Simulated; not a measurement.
## V_F (site 1) in SnF4 (I4/mmm), charge 0

Aim: the structure, spin and electronic states of V_F (site 1) in SnF4 (I4/mmm) with charge 0. The model is a cell of 90 host atoms with 1 F taken out.

Main program and level: unnamed code; plane-wave PAW DFT, r2SCAN and r2SCANh; relaxation and single points of a defect supercell.

## Step 1: Set-up

The cell holds 89 atoms: 18 Sn and 71 F. Its edges and angles: a = 12.232 Å, b = 12.232 Å, c = 9.761 Å, α = 114.7°, β = 114.7°, γ = 90.0°. It derives from SnF4 (space group I4/mmm). Nearest the centre at fractional (0.587, 0.587, 0.760): Sn80 at 1.89 Å, F82 at 2.78 Å, F83 at 2.78 Å, F53 at 2.78 Å, F72 at 2.78 Å, F49 at 2.89 Å, F59 at 2.89 Å, F79 at 2.89 Å.

As a file:

```xyz
89
Lattice="12.2324 0.0000 0.0000 0.0000 12.2324 0.0000 -4.0775 -4.0775 7.8757" Properties=species:S:1:pos:R:3 pbc="T T T"
Sn    0.0000    0.0000    0.0000
F     2.0387    2.0387    2.0509
F     0.0000    2.0388    0.0000
F     2.0388    0.0000    0.0000
F     0.0000    0.0000    1.8870
Sn   -2.0387   -2.0387    3.9379
F     0.0000    0.0000    5.9888
F    -2.0387    0.0000    3.9379
F     0.0000   -2.0387    3.9379
F    -2.0388   -2.0388    5.8248
Sn    0.0000    4.0774    0.0000
F     2.0387    6.1161    2.0509
F     0.0000    6.1162    0.0000
F     2.0388    4.0774    0.0000
F     0.0000    4.0775    1.8870
Sn   -2.0387    2.0387    3.9379
F     0.0000    4.0774    5.9888
F    -2.0387    4.0775    3.9379
F     0.0000    2.0387    3.9379
F    -2.0388    2.0388    5.8248
Sn    0.0000    8.1550    0.0000
F     2.0387   10.1937    2.0509
F     0.0000   10.1936    0.0000
F     2.0388    8.1550    0.0000
F     0.0000    8.1549    1.8870
Sn   -2.0387    6.1162    3.9379
F     0.0000    8.1550    5.9888
F    -2.0387    8.1549    3.9379
F     0.0000    6.1162    3.9379
F    -2.0388    6.1162    5.8248
Sn    4.0774    0.0000    0.0000
F     6.1161    2.0387    2.0509
F     4.0774    2.0388    0.0000
F     6.1162    0.0000    0.0000
F     4.0775    0.0000    1.8870
Sn    2.0387   -2.0387    3.9379
F     4.0774    0.0000    5.9888
F     2.0387    0.0000    3.9379
F     4.0775   -2.0387    3.9379
F     2.0388   -2.0388    5.8248
Sn    4.0774    4.0774    0.0000
F     6.1161    6.1161    2.0509
F     4.0774    6.1162    0.0000
F     6.1162    4.0774    0.0000
F     4.0775    4.0775    1.8870
Sn    2.0387    2.0387    3.9379
F     2.0387    4.0775    3.9379
F     4.0775    2.0387    3.9379
F     2.0388    2.0388    5.8248
Sn    4.0774    8.1550    0.0000
F     6.1161   10.1937    2.0509
F     4.0774   10.1936    0.0000
F     6.1162    8.1550    0.0000
F     4.0775    8.1549    1.8870
Sn    2.0387    6.1162    3.9379
F     4.0774    8.1550    5.9888
F     2.0387    8.1549    3.9379
F     4.0775    6.1162    3.9379
F     2.0388    6.1162    5.8248
Sn    8.1550    0.0000    0.0000
F    10.1937    2.0387    2.0509
F     8.1550    2.0388    0.0000
F    10.1936    0.0000    0.0000
F     8.1549    0.0000    1.8870
Sn    6.1162   -2.0387    3.9379
F     8.1550    0.0000    5.9888
F     6.1162    0.0000    3.9379
F     8.1549   -2.0387    3.9379
F     6.1162   -2.0388    5.8248
Sn    8.1550    4.0774    0.0000
F    10.1937    6.1161    2.0509
F     8.1550    6.1162    0.0000
F    10.1936    4.0774    0.0000
F     8.1549    4.0775    1.8870
Sn    6.1162    2.0387    3.9379
F     8.1550    4.0774    5.9888
F     6.1162    4.0775    3.9379
F     8.1549    2.0387    3.9379
F     6.1162    2.0388    5.8248
Sn    8.1550    8.1550    0.0000
F    10.1937   10.1937    2.0509
F     8.1550   10.1936    0.0000
F    10.1936    8.1550    0.0000
F     8.1549    8.1549    1.8870
Sn    6.1162    6.1162    3.9379
F     8.1550    8.1550    5.9888
F     6.1162    8.1549    3.9379
F     8.1549    6.1162    3.9379
F     6.1162    6.1162    5.8248
```

Known beforehand: the electronic dielectric constant, 2.51, and the static one, (10.99, 10.99, 4.03), computed on the host (DFPT, PBEsol).

The cell's shortest repeat is 9.8 Å.

Spin is on, and the cell's moment is fixed at 1 μB.

## Step 2: Relaxing the atoms, r2SCAN

Random displacements of about 0.08 Å break the site symmetry at the start, so that the relaxation can reach a distorted minimum if there is one. Forces are taken at the zone centre alone. The electron count is odd, so at least one spin is unpaired; this run locks the moment at 1 μB.

Input file q0_M1.relax/input.yaml:

```yaml
crystal:
  lattice:
    - [4.0774553, 0.0, 0.0]
    - [0.0, 4.0774553, 0.0]
    - [-2.03872765, -2.03872765, 3.93787305]
  atoms:
    - { symbol: Sn, position: [0.0, 0.0, 0.0] }
    - { symbol: F, position: [0.760413, 0.760413, 0.520825] }
    - { symbol: F, position: [0.0, 0.5, 0.0] }
    - { symbol: F, position: [0.5, 0.0, 0.0] }
    - { symbol: F, position: [0.239587, 0.239587, 0.479175] }
  supercell: [3, 3, 2]
  defects: [{ vacancy: 46 }]
basis:
  ecutwfc: 500
  xc_grid: 2
hamiltonian:
  xc: r2scan
kpoints:
  mp_grid: { grid: [1, 1, 1] }
magnetization:
  spin_polarized: true
  initial_magnetization: 1
  spin_locking: { lock_magnetization: hard }
scf:
  occupations: { method: fixed }
  max_iter: 80
output:
  forces: true
  charged_corrections:
    epsilon: 2.51
    static_epsilon: [10.99, 10.99, 4.03]
    defect_position: [0.585203, 0.585203, 0.755609]
relax:
  f_tol: 0.02
  max_steps: 60
  random_displacement: { amplitude: 0.08, seed: 7775 }
checkpoint:
  write: "../q0_M1.relax.run"
  compress: false
  write_wavefunctions: true
  write_every: 100000
```

Started as:

```bash
$ dft run input.yaml --threads 32 --pin off --max-ram 131891MiB --backend cuda --events-out ev --progress --plain --runs-dir out
```

Numbers of over 12 decimals in the logs are rounded to 6 here.

The log of the run:

```text
[... repeated set-up lines and file paths are left out, and long positions are rounded to six places ...]
Warning: This run holds its total moment fixed (magnetization.spin_locking.lock_magnetization: hard) and mixes its density by anderson or broyden (scf.mixing.algorithm, typed or taken by auto). [...]
Engine: dft, aarch64-unknown-linux-gnu
Pseudopotentials: kind: paw
Pseudopotential: Sn, paw, valence charge 14, recommended cutoff 500 eV (meta_gga), Sn.paw
Pseudopotential: F, paw, valence charge 7, recommended cutoff 500 eV (meta_gga), F.paw
Functional definition: r2SCAN
  parameter k0 = 0.174
  parameter k1 = 0.065
  parameter a1 = 4.9479
  exchange = r2scan_x(k0 = k0, k1 = k1, a1 = a1)
  correlation = r2scan_c
device memory: the entry about to start is reckoned to put 6.4 GiB on a device that reports 182.5 GiB free
GPU FFT provider: cuFFT
GPU libraries: cuBLAS 13.8.1, cuFFT 12.4.0, cuSOLVER 12.3.2
GPU matrix products: emulated (plane waves: as basis.precision tells), large ones in fixed point in workspaces of 1.00 GiB
Crystal: 89 atoms, lattice volume = 1178.454 Å³
Basis set: ecut = 500 eV, 29911 PW (Γ), exchange–correlation on 180×180×144 points (8 copies of the dense FFT grid, shifted against one another)
Bands: 464, of which v1, the nominal top of the filled ones, is band 375 counted from 1 (374 counted from 0)
Symmetry: 1 space group operations
k-points: 1
Non-local potential: Sn, projectors of the file, l = 0: 2, l = 1: 2, l = 2: 2, l = 3: 2
Non-local potential: F, projectors of the file, l = 0: 2, l = 1: 2, l = 2: 1
PAW form: soft (Blöchl's): semilocal exchange-correlation on the pseudo side does not see the compensation charge
PAW frozen core: Sn, regenerated for the run's functional (the file was generated under x = pbe(κ = 0.804, μ = 0.219515), c = pbe(β = 0.066725))
PAW frozen core: F, regenerated for the run's functional (the file was generated under x = pbe(κ = 0.804, μ = 0.219515), c = pbe(β = 0.066725))
PAW one-centre angular grid: Sn, 590 points (default); XC on 249 of its mesh's 2787 points in the sphere
PAW one-centre angular grid: F, 302 points (default); XC on 160 Gauss nodes
Starting moments: Σ|m| = 1 μB on 89 of 89 sites
Initial wavefunctions: pseudopotential atomic-orbital guess
GPU buffer pool allocated for 583200 grid points (all kernels)
GPU transforms: local potential and band sums: pruned to the plane-wave sphere, on 90×90×72
Functional: x = r2scan, c = r2scan; τ floored in thin density (d = 2e-4 eV/Å³)
SCF iter   1: F=—  HF=-166228.889788 eV  |Δ(HF+E_count)|=         —  Δρ=4.52e-2 (↑4.43e-2 ↓4.52e-2)  dr2=5.51e1  dr2_τ=5.75e-1  dr2_m=1.26e-1  M=1.000 μB ∫|m|=1.085 μB  Hψ=3339
preconditioner: auto → Resta (q_TF=auto, 2.530 Å⁻¹)  ε∞=2.8  [insulator: Δε(μ)=1.502 eV  Ē_g=22.087 eV  n_scr=312 (ndim 8)  ℏωp=29.6 eV  f_vac=0.060  ε∞_Penn≈2.8]
spin=Collinear: Resta preconditioning applied to the charge; magnetization (m = ρ↑ − ρ↓) channel mixes plain (no charge-response kernel on spin).
SCF iter   2: F=—  HF=-166218.547520 eV  |Δ(HF+E_count)|=    1.03e1  Δρ=3.01e-2 (↑3.01e-2 ↓3.00e-2)  dr2=2.58e1  dr2_τ=2.77e-1  dr2_m=4.45e-3  M=1.000 μB ∫|m|=1.177 μB  Hψ=1576  κ⁻¹=1.0e0(r=1)
SCF iter   3: F=—  HF=-166210.463840 eV  |Δ(HF+E_count)|=    8.08e0  Δρ=7.69e-3 (↑7.34e-3 ↓7.69e-3)  dr2=2.09e0  dr2_τ=2.36e-2  dr2_m=1.10e-2  M=1.000 μB ∫|m|=1.129 μB  Hψ=1401  κ⁻¹=7.1e-2(r=2)
SCF iter   4: F=—  HF=-166209.833270 eV  |Δ(HF+E_count)|=   6.31e-1  Δρ=2.77e-3 (↑2.77e-3 ↓2.76e-3)  dr2=2.91e-1  dr2_τ=4.80e-3  dr2_m=1.19e-3  M=1.000 μB ∫|m|=1.122 μB  Hψ=1542  κ⁻¹=1.2e-2(r=3)
SCF iter   5: F=—  HF=-166209.752033 eV  |Δ(HF+E_count)|=   8.12e-2  Δρ=1.72e-3 (↑1.72e-3 ↓1.72e-3)  dr2=7.01e-2  dr2_τ=2.11e-3  dr2_m=4.82e-4  M=1.000 μB ∫|m|=1.116 μB  Hψ=1384  κ⁻¹=1.1e-3(r=4)
SCF iter   6: F=—  HF=-166209.772725 eV  |Δ(HF+E_count)|=   2.07e-2  Δρ=8.31e-4 (↑8.26e-4 ↓8.31e-4)  dr2=1.61e-2  dr2_τ=4.67e-4  dr2_m=3.23e-4  M=1.000 μB ∫|m|=1.116 μB  Hψ=1370  κ⁻¹=5.0e-4(r=5)
SCF iter   7: F=—  HF=-166209.788277 eV  |Δ(HF+E_count)|=   1.56e-2  Δρ=2.73e-4 (↑2.73e-4 ↓2.73e-4)  dr2=1.87e-3  dr2_τ=5.58e-5  dr2_m=1.48e-5  M=1.000 μB ∫|m|=1.116 μB  Hψ=1318  κ⁻¹=4.7e-5(r=6)
SCF iter   8: F=—  HF=-166209.784059 eV  |Δ(HF+E_count)|=   4.22e-3  Δρ=1.55e-4 (↑1.55e-4 ↓1.51e-4)  dr2=5.36e-4  dr2_τ=1.64e-5  dr2_m=2.90e-6  M=1.000 μB ∫|m|=1.116 μB  Hψ=1443  κ⁻¹=9.1e-6(r=7)
SCF iter   9: F=—  HF=-166209.783586 eV  |Δ(HF+E_count)|=   4.73e-4  Δρ=5.01e-5 (↑5.01e-5 ↓4.95e-5)  dr2=8.02e-5  dr2_τ=1.69e-6  dr2_m=8.61e-7  M=1.000 μB ∫|m|=1.116 μB  Hψ=1383  κ⁻¹=2.4e-6(r=8)
SCF iter  10: F=—  HF=-166209.783664 eV  |Δ(HF+E_count)|=   7.72e-5  Δρ=2.87e-5 (↑2.80e-5 ↓2.87e-5)  dr2=2.55e-5  dr2_τ=3.99e-7  dr2_m=6.36e-8  M=1.000 μB ∫|m|=1.116 μB  Hψ=1339  κ⁻¹=4.5e-7(r=8)
SCF iter  11: F=-166209.783685 eV  HF=-166209.783688 eV  |Δ(HF+E_count)|=   2.48e-5  Δρ=1.31e-5 (↑1.31e-5 ↓1.26e-5)  dr2=6.06e-6  dr2_τ=1.01e-7  dr2_m=2.76e-8  M=1.000 μB ∫|m|=1.116 μB  Hψ=2307
SCF 1 converged in 11 iterations: F = -166209.783685 eV  dr2 = 6.06e-6
  greatest PAW one-centre occupation: 0.997 electrons in one spin orbital (limit 2), on the Sn atom at site 79 (counted from 0), in its partial waves of l = 2
relax step   1: F+E_penalty+E_count = -166209.78368547 eV  Δ(F+E_penalty+E_count) = +0.000e0 eV  max|allowed force component| = 6.254e0 eV/Å  Δτ_max = 0.0000 Å  (11 SCF iters, dr2 threshold 1.00e-5 eV, accepted)
[... the SCF cycles and remarks between the steps are left out from here to the last step ...]
relax step   2: F+E_penalty+E_count = -166213.75661542 eV  Δ(F+E_penalty+E_count) = -3.973e0 eV  max|allowed force component| = 1.123e0 eV/Å  Δτ_max = 0.1925 Å  (8 SCF iters, dr2 threshold 1.00e-4 eV, accepted)
relax step   3: F+E_penalty+E_count = -166214.31676799 eV  Δ(F+E_penalty+E_count) = -5.602e-1 eV  max|allowed force component| = 6.568e-2 eV/Å  Δτ_max = 0.0977 Å  (8 SCF iters, dr2 threshold 7.88e-5 eV, accepted)
SCF iter   1: F=—  HF=-166214.181373 eV  |Δ(HF+E_count)|=         —  Δρ=1.71e-3 (↑1.68e-3 ↓1.71e-3)  dr2=3.34e-2  dr2_τ=1.99e-1  dr2_m=1.17e-4  M=1.000 μB ∫|m|=1.123 μB  Hψ=2057
SCF iter   2: F=—  HF=-166214.317465 eV  |Δ(HF+E_count)|=   1.36e-1  Δρ=1.06e-3 (↑1.06e-3 ↓1.06e-3)  dr2=1.16e-2  dr2_τ=6.06e-4  dr2_m=2.55e-6  M=1.000 μB ∫|m|=1.123 μB  Hψ=1754  κ⁻¹=1.0e0(r=1)
SCF iter   3: F=—  HF=-166214.322564 eV  |Δ(HF+E_count)|=   5.10e-3  Δρ=5.88e-4 (↑5.86e-4 ↓5.88e-4)  dr2=3.21e-3  dr2_τ=2.10e-4  dr2_m=7.72e-7  M=1.000 μB ∫|m|=1.123 μB  Hψ=1374  κ⁻¹=1.4e-2(r=2)
SCF iter   4: F=—  HF=-166214.326910 eV  |Δ(HF+E_count)|=   4.35e-3  Δρ=1.36e-4 (↑1.36e-4 ↓1.35e-4)  dr2=3.15e-4  dr2_τ=1.33e-5  dr2_m=2.21e-7  M=1.000 μB ∫|m|=1.123 μB  Hψ=1254  κ⁻¹=2.9e-4(r=3)
SCF iter   5: F=—  HF=-166214.320075 eV  |Δ(HF+E_count)|=   6.83e-3  Δρ=4.42e-5 (↑4.42e-5 ↓4.39e-5)  dr2=6.73e-5  dr2_τ=1.46e-6  dr2_m=3.88e-7  M=1.000 μB ∫|m|=1.123 μB  Hψ=1224  κ⁻¹=1.2e-4(r=4)
SCF iter   6: F=—  HF=-166214.325979 eV  |Δ(HF+E_count)|=   5.90e-3  Δρ=1.80e-5 (↑1.72e-5 ↓1.80e-5)  dr2=5.43e-6  dr2_τ=2.53e-7  dr2_m=8.16e-8  M=1.000 μB ∫|m|=1.123 μB  Hψ=1437  κ⁻¹=2.1e-5(r=5)
SCF iter   7: F=—  HF=-166214.325979 eV  |Δ(HF+E_count)|=   1.51e-7  Δρ=1.01e-5 (↑1.01e-5 ↓9.81e-6)  dr2=1.31e-6  dr2_τ=8.19e-8  dr2_m=1.61e-8  M=1.000 μB ∫|m|=1.123 μB  Hψ=1415  κ⁻¹=4.8e-6(r=6)
SCF iter   8: F=—  HF=-166214.325980 eV  |Δ(HF+E_count)|=   6.20e-7  Δρ=5.76e-6 (↑5.74e-6 ↓5.76e-6)  dr2=4.27e-7  dr2_τ=2.60e-8  dr2_m=8.51e-10  M=1.000 μB ∫|m|=1.123 μB  Hψ=1428  κ⁻¹=6.3e-7(r=7)
SCF iter   9: F=-166214.325981 eV  HF=-166214.325981 eV  |Δ(HF+E_count)|=   6.44e-7  Δρ=1.48e-6 (↑1.45e-6 ↓1.48e-6)  dr2=4.51e-8  dr2_τ=1.20e-9  dr2_m=3.39e-10  M=1.000 μB ∫|m|=1.123 μB  Hψ=2999
SCF 4 converged in 9 iterations: F = -166214.325981 eV  dr2 = 4.51e-8
relax step   4: F+E_penalty+E_count = -166214.32598065 eV  Δ(F+E_penalty+E_count) = -9.213e-3 eV  max|allowed force component| = 1.378e-2 eV/Å  Δτ_max = 0.0257 Å  (9 SCF iters, accepted)
NSCF: frozen V_eff on 1 k-points
the band table was solved once a step of the walk had ended and its energy, with any forces and stress, was formed, with the checks that follow a solve (4790 applications of the Hamiltonian). They found nothing against the state; [...]
iter 1 solved again at ethr=6.03e-12 eV; its pass at ethr=3.10e-3 eV (dr2=4.51e-8 eV) is discarded
SCF iter   1: F=—  HF=-166214.325981 eV  |Δ(HF+E_count)|=         —  Δρ=1.48e-6 (↑1.45e-6 ↓1.48e-6)  dr2=4.51e-8  dr2_τ=1.20e-9  dr2_m=3.39e-10  M=1.000 μB ∫|m|=1.123 μB  Hψ=3327
SCF iter   2: F=-166214.325981 eV  HF=-166214.325981 eV  |Δ(HF+E_count)|=   2.88e-9  Δρ=1.03e-6 (↑1.03e-6 ↓1.02e-6)  dr2=2.63e-8  dr2_τ=6.21e-10  dr2_m=9.31e-12  M=1.000 μB ∫|m|=1.123 μB  Hψ=1686
SCF 5 converged in 2 iterations: F = -166214.325981 eV  dr2 = 2.63e-8
NSCF: frozen V_eff on 1 k-points
the band table was solved once a step of the walk had ended and its energy, with any forces and stress, was formed, with the checks that follow a solve (3486 applications of the Hamiltonian). They found nothing against the state; [...]
SCF converged after 2 iterations
Stability not checked: this state was not tested for a lower state beside it, because the mixer in use, unlike msr1, does not test its closes by its own steps (another_mixer; see scf.mixing.algorithm and scf.lower_state_search)
Magnetization: 1.0000 μB (375.0000 up, 374.0000 down)
Absolute magnetization: 1.0780 μB (∫|ρ↑−ρ↓|, with the PAW one-centre terms)
Spin contamination: 0.0022 ħ² per cell (⟨S²⟩ above its minimum at these occupations)
Per-site moments (μB) at R_I (Å): [(0.000253048, 0.778924), (0.000261559, 0.777698), (2.720966338019885e-5, 0.840753), [... 6 left out ...]
Free energy (F): -166214.325981 eV
Harris-Foulkes:  -166214.325981 eV  (|F-HF|=9.95e-9)
Internal energy: -166214.325981 eV  (E = F + TS)
E sigma→0 (E₀):  -166214.325981 eV
Fermi energy:    4.357047 (↑ 4.357047, ↓ 1.924990) eV
--- Per-component energies (eV) ---
  E_band       = -6090.265527
  E_kinetic    = 18141.163597
  E_local      = -62040.343758  (includes V_loc(G=0)·N_el)
  E_nonlocal   = 4649.959709
  E_hartree    = 27159.073520
  E_xc         = -12262.056688
  E_vxc        = -9991.124538  (∫ρ·V_xc dr)
  E_paw        = -89550.857556  (= ΣΔE_a)
  E_vpaw       = -11883.889728  (= ΣTr[D̂ρ^β])
  E_aug_tail   = 0.071538  (compensation charges beyond the density's cutoff)
  E_vtau       = 715.751824  (kinetic-family band-sum trace: ∫τ·v_τ [+ j·A + Jᵃ·Aᵃ] dr)
  E_ewald      = -52322.343301
  E_core_change = 11.006959  (= ΣΔE_core)
  E_smearing   = -0.000000  (= −TS)
  E_closure    = 0.000000  (closes the sum)
  Σ components = -166214.325981   (vs F -166214.325981, Δ=0.00e0)
--- Forces (eV/Å), atoms counted from 1 ---
  atom   1  Sn    -0.00593606     0.00490804     0.00477162
  atom   2  F      0.00283481     0.00443673    -0.00079997
  [... 4 atoms left out ...]
  [... 83 more lines of this table ...]
  max |Σ_I F_I| component: 1.31e-2 eV/Å
--- Band table (eV) ---
  k-point 0 ↑: bands = ["-21.3594", "-21.3392", "-21.3382", "-21.3267", "-21.2956", "-21.2832", "-21.2816", "-21.2759", "-21.2559", [... rest cut ...]
  k-point 0 ↓: bands = ["-21.3590", "-21.3388", "-21.3378", "-21.3262", "-21.2953", "-21.2824", "-21.2723", "-21.2495", "-21.2477", [... rest cut ...]
--- Relaxed structure (4 steps of the walk, 4 accepted, 0 SCFs on fresh bases) ---
  F+E_penalty+E_count = -166214.32598065 eV   max|allowed force component| = 1.378e-2 eV/Å
  atoms:
    - { symbol: Sn, position: [0.000258, -0.000520, -0.000563] }
    - { symbol: F, position: [0.251078, 0.250421, 0.255824] }
    [... 4 atoms left out ...]
  [... 83 more lines of this table ...]
```

Elapsed: 5.6 s, on 1 × NVIDIA GB200 with 32 threads of Arm Neoverse V2, shared host; peak memory 2.3 GiB.

Relaxation path:

```csv
step,energy less that of the first step (eV),largest force component (eV/Å)
1,0.0000,6.2538
2,-3.9729,1.1226
3,-4.5331,0.0657
4,-4.5423,0.0138
```

The atoms that moved most (Å, from the sites as typed, ahead of the random displacement, the mean shift of all atoms taken out):

```csv
atom,dx,dy,dz,length
F49,0.090,0.091,-0.032,0.132
F79,-0.087,0.089,-0.034,0.129
F59,0.085,-0.084,-0.034,0.124
F89,-0.084,-0.084,-0.032,0.123
F72,0.006,-0.052,0.027,0.059
F82,-0.001,0.050,0.031,0.059
F53,-0.051,0.011,0.026,0.059
F83,0.050,0.000,0.029,0.058
```

The largest force component ends at 0.0138 eV/Å, within the tolerance of 0.02 eV/Å. The energy fell by 4.54 eV, counted from the randomly displaced start.

Neighbours of the ideal centre at the end:

```csv
atom,distance (Å)
Sn80,1.913
F49,2.761
F59,2.766
F79,2.772
F89,2.773
F53,2.827
F82,2.830
F72,2.834
F83,2.835
F58,2.886
F47,2.894
```

(Part 1 of 2 ends here.)

[Logs are printed without paths, hosts, clocks, repeated set-up lines and the standing remarks that a program may print on its own settings, such as how far it seeks lower states.]

[Hosts, paths, dates, database ids (printed as entryN), source tags and the programs' standing remarks are cut or masked in the printed files.]

[A defect's name tells the site on which it was built; relaxed atoms can leave that site.]

[For some hosts the program warned that the k-mesh of the response run may be too coarse for force constants and the static dielectric constant; such warnings are not shown here.]
